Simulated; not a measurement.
# AlN (F-43m): G0W0 under other settings

Aim: change settings of a G0W0 run on AlN (F-43m) and see what moves.

Calculated with an electronic-structure code; G0W0 on PBE, plane waves, PAW; PAW set soft_1.

## 1. The starting structure

It takes space group F-43m (No. 216, cubic). Conventional cell: a = 4.368 Å, b = 4.368 Å, c = 4.368 Å, α = 90.00°, β = 90.00°, γ = 90.00°. Nearest to Al lie 4 N at 1.89 Å. N has 4 Al at 1.89 Å nearest. Farther neighbours and most contacts between anions are not listed.

The cell and positions are those that the Materials Project relaxed with its own functionals (PBE, PBE+U or r2SCAN), kept fixed. This is not the form that AlN usually takes at ambient conditions.

## 2. The base run: 6×6×6 mesh, 62 empty bands, screening to 120 eV, PAW set soft_1 files

Now the one-shot GW correction: screening in the RPA, then the self-energy of the levels asked for. This step takes PAW set soft_1 files.

Input file input.yaml:

```yaml
crystal:
  lattice:
    - [0.0, 2.1839935596, 2.1839935596]
    - [2.1839935596, 0.0, 2.1839935596]
    - [2.1839935596, 2.1839935596, 0.0]
  atoms:
    - { symbol: Al, position: [0.0, 0.0, 0.0] }
    - { symbol: "N", position: [0.75, 0.75, 0.75] }
kpoints:
  mp_grid: { grid: [6, 6, 6] }
hamiltonian:
  xc: pbe
  pseudopotentials: { kind: paw, paw: { folder: soft_1 } }
scf:
  occupations: { method: fixed }
gw:
  n_empty_bands: 62
  ecut_chi: 120
  qp_bands: [v2, c2]
  qp_kpoints: band_edges
  screening: { model: contour_deformation }
```

Run with:

```console
$ dft run input.yaml --threads 3 --pin off --max-ram 92160MiB --backend cuda --events-out ev --progress --plain --runs-dir out --devices 1 --max-vram 13GiB
```

Numbers of over 12 decimals in the logs are rounded to 6 here.

Output:

```text
GPUs: using 1 of 1 available (devices: 1).
Engine: dft, x86_64-unknown-linux-gnu
Pseudopotentials: kind: paw
Pseudopotential: Al, paw, valence charge 3, recommended cutoff 420 eV (normal), soft_1/Al.paw
Pseudopotential: N, paw, valence charge 5, recommended cutoff 420 eV (normal), soft_1/N.paw
Functional definition: PBE
  parameter kappa = 0.804
  parameter beta = 0.066725
  exchange = pbe_x(kappa = kappa, mu = beta*pi^2/3)
  correlation = pbe_c(beta = beta)
device memory: the entry about to start is reckoned to put 0.4 GiB on a device that reports 63.1 GiB free (of which the cap on the GPU budget leaves the run 13.0 GiB)
GPU FFT provider: cuFFT
GPU libraries: cuBLAS 13.8.2, cuFFT 12.4.0, cuSOLVER 12.3.4
Crystal: 2 atoms, lattice volume = 20.835 Å³
Basis set: ecut = 420 eV, 411 PW (Γ)
Bands: 8, of which v1, the nominal top of the filled ones, is band 4 counted from 1 (3 counted from 0)
Symmetry: 24 space group operations
Space group: F-43m (ITA 216), of the structure as read, at distance tolerance 2.8e-5 Å
k-points: 16 of 216 (time reversal used)
Non-local potential: Al, projectors of the file, l = 0: 2, l = 1: 2, l = 2: 1
Non-local potential: N, projectors of the file, l = 0: 2, l = 1: 2, l = 2: 1
PAW form: soft (Blöchl's): semilocal exchange-correlation on the pseudo side does not see the compensation charge
PAW one-centre angular grid: Al, 110 points (default); XC on 64 Gauss nodes
PAW one-centre angular grid: N, 110 points (default); XC on 64 Gauss nodes
Initial density: superposition of atomic densities (chi_scale 0.1, normalization cell, long waves kept (reshape's long-wave potential 0.00 eV rms))
Initial wavefunctions: pseudopotential atomic-orbital guess
GPU buffer pool allocated for 13824 grid points (all kernels)
GPU transforms: local potential and band sums: pruned to the plane-wave sphere, on 24×24×24
Functional: x = pbe(κ = 0.804, μ = 0.219515), c = pbe(β = 0.066725)
SCF iter   1: F=—  HF=-925.658789 eV  |F-HF|=—  |Δ(HF+E_count)|=         —  Δρ=1.39e-1  dr2=4.93e0  ethr=3.10e-3  ⟨swp⟩=4.2  Hψ=839  notcnv=0  defer=4
preconditioner: auto → none  [insulator: Δε(μ)=5.460 eV  Ē_g=16.570 eV  n_scr=0 (ndim 8)  ℏωp=23.0 eV  f_vac=0.000  ε∞_Penn≈2.9]
SCF iter   2: F=—  HF=-924.424811 eV  |F-HF|=—  |Δ(HF+E_count)|=    1.23e0  Δρ=7.73e-2  dr2=7.44e-1  ethr=3.10e-3  ⟨swp⟩=2.7  Hψ=400  notcnv=0  defer=20
SCF iter   3: F=—  HF=-924.214508 eV  |F-HF|=—  |Δ(HF+E_count)|=   2.10e-1  Δρ=2.34e-2  dr2=5.69e-2  ethr=3.10e-3  ⟨swp⟩=2.6  Hψ=345  notcnv=0  defer=28
SCF iter   4: F=—  HF=-924.207733 eV  |F-HF|=—  |Δ(HF+E_count)|=   6.78e-3  Δρ=1.45e-3  dr2=2.17e-4  ethr=7.12e-4  ⟨swp⟩=2.0  Hψ=162  notcnv=0  defer=30
[...]
E_nonlocal   = 44.656391
  E_hartree    = 77.121741
  E_xc         = -99.069739
  E_vxc        = -107.006535  (∫ρ·V_xc dr)
  E_paw        = -597.912116  (= ΣΔE_a)
  E_vpaw       = -24.136877  (= ΣTr[D̂ρ^β])
  E_aug_tail   = 0.000837  (compensation charges beyond the density's cutoff)
  E_ewald      = -296.603555
  E_smearing   = -0.000000  (= −TS)
  E_closure    = 0.000000  (closes the sum)
  Σ components = -924.207667   (vs F -924.207667, Δ=0.00e0)
--- Band table (eV; the first three rows and the last of 16) ---
  k-point 0: bands = ["-7.9981", "6.9655", "6.9655", "6.9655", "11.1514", "19.5431", "19.5431", "19.5431"]
  k-point 1: bands = ["-7.6016", "5.1152", "6.8345", "6.8345", "12.5774", "18.6294", "19.7025", "19.7025"]
  k-point 2: bands = ["-6.6187", "2.4255", "6.5971", "6.5971", "13.9750", "17.3721", "18.6938", "18.6938"]
  k-point 15: bands = ["-5.2817", "2.6615", "4.1949", "4.4753", "12.2125", "17.2783", "19.9470", "19.9915"]
--- G₀W₀: contour deformation, 6 samples at zero and on the imaginary axis and 3 off it, 216 q-points, 62 empty bands' worth ---
  eigenvalues of the whole cell's RPA ε∞ on this k-mesh (on a slab, of 1 + 4πα/V) = 4.4070, 4.4070, 4.4070; static W/v taken at q = 0 is 0.226914
  bands read: the sum over 66 bands ends inside a degenerate multiplet in 4 slots, whose members it reads at an even weight; the widest, k=0: bands 65 to 67 (counted from 1) at 2/3 each
  gw.qp_kpoints: band_edges: 9 of 16 stored k-points solved, in 1 pass; an edge of the gap read off the rows below is read off those points alone
    valence top: of the k-points left out ik 4 came nearest to being solved in a further pass, in band 3 (counted from 1, as in the quasiparticle table): it holds the edge there only if its correction is more favourable than any solved in that band by at least 0.515 eV; those differ by 0.278 eV
    conduction bottom: of the k-points left out ik 15 came nearest to being solved in a further pass, in band 5 (counted from 1, as in the quasiparticle table): it holds the edge there only if its correction is more favourable than any solved in that band by at least 1.924 eV; those differ by 0.523 eV
    ik  band        ε_KS         Σx   Σc(E_QP)       V_xc       Z   E_QP_lin       E_QP  E_QP is
     0     3      6.9655   -21.7299     3.2496   -17.6767  0.7796     6.1555     6.1619  root
     0     4      6.9655   -21.7299     3.2496   -17.6767  0.7796     6.1555     6.1619  root
     0     5     11.1514    -9.8106    -3.8722   -14.4660  0.8142    11.9389    11.9346  root
     0     6     19.5431    -6.5416    -5.2268   -12.7903  0.8051    20.5746    20.5650  root
     1     3      6.8345   -21.7241     3.2848   -17.6174  0.7789     6.0059     6.0126  root
     1     4      6.8345   -21.7241     3.2848   -17.6174  0.7789     6.0059     6.0126  root
     1     5     12.5774   -10.1092    -4.0555   -15.0503  0.8053    13.4694    13.4630  root
     1     6     18.6294    -6.9105    -5.2215   -13.1362  0.7964    19.6450    19.6336  root
[...]
12     3      5.1996   -21.2109     3.6389   -16.5476  0.7700     4.1617     4.1752  root
    12     4      5.1996   -21.2109     3.6389   -16.5476  0.7700     4.1617     4.1752  root
    12     5     10.2882    -5.8665    -3.8334   -10.1533  0.8306    10.7430    10.7416  root
    12     6     15.5843    -6.0620    -4.4641   -11.3011  0.8318    16.3643    16.3593  root
[key lines of the parts left out:]
SCF converged after 7 iterations
Free energy (F): -924.207667 eV
Fermi energy:    6.965493 eV
```

Wall time 10 s (1 × NVIDIA H100 80GB HBM3 (shared by 6 runs) with 3 threads of AMD EPYC 7R13 (Zen 3), shared host); peak memory 0.97 GiB; 7.6 s of CPU time.

Reading the cycles: dr2 is the Hartree energy of the density residual (eV), the measure of convergence; HF is the Harris–Foulkes estimate of the energy, which meets the free energy F at convergence.

Numbers from this step:

| Quantity | Value |
| --- | --- |
| bands summed | 66 |
| RPA ε∞ on this mesh (eigenvalues) | 4.407, 4.407, 4.407 |
| plane waves in the screening matrix | 59 |
| q-points in the mesh | 216 |
| G0W0 gap on the mesh | 4.580 eV |
| k of the valence top | 0, 0, 0 |
| k of the conduction bottom | 0, -0.5, -0.5 |
| starting gap on the mesh | 3.323 eV |
| Z at the valence top | 0.7796 |
| Z at the conduction bottom | 0.8306 |
| least direct G0W0 gap on the computed points | 5.773 eV |

The gap on the mesh goes from 3.32 eV to 4.58 eV, a correction of +1.26 eV. Between the two edge states, bare exchange in place of the xc potential would open the gap by 8.34 eV, and correlation takes back 7.08 eV.

## 3. Variant: all filled levels at the zone centre

Edit input.yaml of step 2 so:

```diff
@@ -16,6 +16,6 @@
 gw:
-  n_empty_bands: 62
-  ecut_chi: 120
-  qp_bands: [v2, c2]
-  qp_kpoints: band_edges
+  n_empty_bands: 47
+  ecut_chi: 100
+  qp_bands: [lowest, c2]
+  qp_kpoints: [[0, 0, 0]]
   screening: { model: contour_deformation }
```

Output:

```text
GPUs: using 1 of 1 available (devices: 1).
[...]
GPU FFT provider: cuFFT
GPU libraries: cuBLAS 13.8.2, cuFFT 12.4.0, cuSOLVER 12.3.4
Crystal: 2 atoms, lattice volume = 20.835 Å³
Basis set: ecut = 420 eV, 411 PW (Γ)
Bands: 8, of which v1, the nominal top of the filled ones, is band 4 counted from 1 (3 counted from 0)
[... 1 set-up line as in the run before ...]
[...]
k-points: 16 of 216 (time reversal used)
[...]
GPU buffer pool allocated for 13824 grid points (all kernels)
[...]
SCF iter   1: F=—  HF=-925.658789 eV  |F-HF|=—  |Δ(HF+E_count)|=         —  Δρ=1.39e-1  dr2=4.93e0  ethr=3.10e-3  ⟨swp⟩=4.2  Hψ=839  notcnv=0  defer=4
[...]
SCF iter   7: F=-924.207667 eV  HF=-924.207667 eV  |F-HF|=3.73e-9  |Δ(HF+E_count)|=   5.43e-8  Δρ=4.88e-6  dr2=3.02e-9  ethr=1.25e-9  ⟨swp⟩=3.9  Hψ=575  notcnv=0
SCF 1 converged in 7 iterations: F = -924.207667 eV  dr2 = 3.02e-9
[...]
NSCF: frozen V_eff on 16 k-points, pencils in batches of 32, up to order 32
[...]
NSCF: frozen V_eff on 16 k-points
G₀W₀ screening: q 1/16
[... further progress lines ...]
[...]
SCF converged after 7 iterations
Free energy (F): -924.207667 eV
[...]
Internal energy: -924.207667 eV  (E = F + TS)
E sigma→0 (E₀):  -924.207667 eV
Fermi energy:    6.965493 eV
[...]
--- Band table (eV; the first three rows and the last of 16) ---
[...]
`?` marks the rows in doubt; gw_qp.tsv's column doubts and the gw_qp event give each row's grounds
[...]
0     1     -7.9981   -26.4277     8.7167   -16.4517  0.7589    -9.3596    -9.2574  root ?
     0     2      6.9655   -21.7299     3.3653   -17.6767  0.7811     6.2729     6.2775  root
     0     3      6.9655   -21.7299     3.3653   -17.6767  0.7811     6.2729     6.2775  root
     0     4      6.9655   -21.7299     3.3653   -17.6767  0.7811     6.2729     6.2775  root
     0     5     11.1514    -9.8106    -3.8185   -14.4660  0.8153    11.9933    11.9883  root
     0     6     19.5431    -6.5416    -5.1706   -12.7903  0.8052    20.6322    20.6211  root
```

Elapsed: 5.6 s, on 1 × NVIDIA H100 80GB HBM3 (shared by 6 runs) with 3 threads; peak memory 0.97 GiB.

Absolute levels on the run's own zero. QP, by row:

| k index | band | KS (eV) | Sigma_x (eV) | Sigma_c (eV) | Vxc (eV) | Z | QP linearised (eV) | QP (eV) | source | doubts |
| --- | --- | --- | --- | --- | --- | --- | --- | --- | --- | --- |
| 0 | 1 | -7.998 | -26.43 | 8.717 | -16.45 | 0.7589 | -9.36 | -9.257 | root | energies_apart |
| 0 | 2 | 6.965 | -21.73 | 3.365 | -17.68 | 0.7811 | 6.273 | 6.277 | root |  |
| 0 | 3 | 6.965 | -21.73 | 3.365 | -17.68 | 0.7811 | 6.273 | 6.277 | root |  |
| 0 | 4 | 6.965 | -21.73 | 3.365 | -17.68 | 0.7811 | 6.273 | 6.277 | root |  |
| 0 | 5 | 11.15 | -9.811 | -3.818 | -14.47 | 0.8153 | 11.99 | 11.99 | root |  |
| 0 | 6 | 19.54 | -6.542 | -5.171 | -12.79 | 0.8052 | 20.63 | 20.62 | root |  |

Against the base:

| setting | base | variant |
| --- | --- | --- |
| empty bands | 62 | 47 |
| screening cutoff (eV) | 120 | 100 |
| levels asked | v2 to c2 | lowest to c2 |
| points asked | band edges | [[0, 0, 0]] |

## 4. What came out

```json
{
 "base": "4.58 eV, 10 s",
 "all filled levels at the zone centre": "direct gap at the listed points 5.71 eV, 5.6 s"
}
```

**Reading.** All filled levels at the zone centre: only the listed points were computed; the least direct gap there is 5.71 eV, with empty bands, screening cutoff, levels asked and points asked changed against the base. All runs here use a coarse mesh and modest cutoffs; they test settings and are not final values.

[Paths, hosts, dates, memory and timing lines, banners, echoed tables and standing remarks are left out of the program output.]

[Logs are printed without paths, hosts, clocks, repeated set-up lines and the standing remarks that a program may print on its own settings, such as how far it seeks lower states.]

[Runs of the session that timed out or met a known fault of the program may be left out.]

[Cells called generated may have been cut or substituted from an entry of the Crystallography Open Database or the Materials Project.]

[Hosts, paths, dates, database ids (printed as entryN), source tags and the programs' standing remarks are cut or masked in the printed files.]
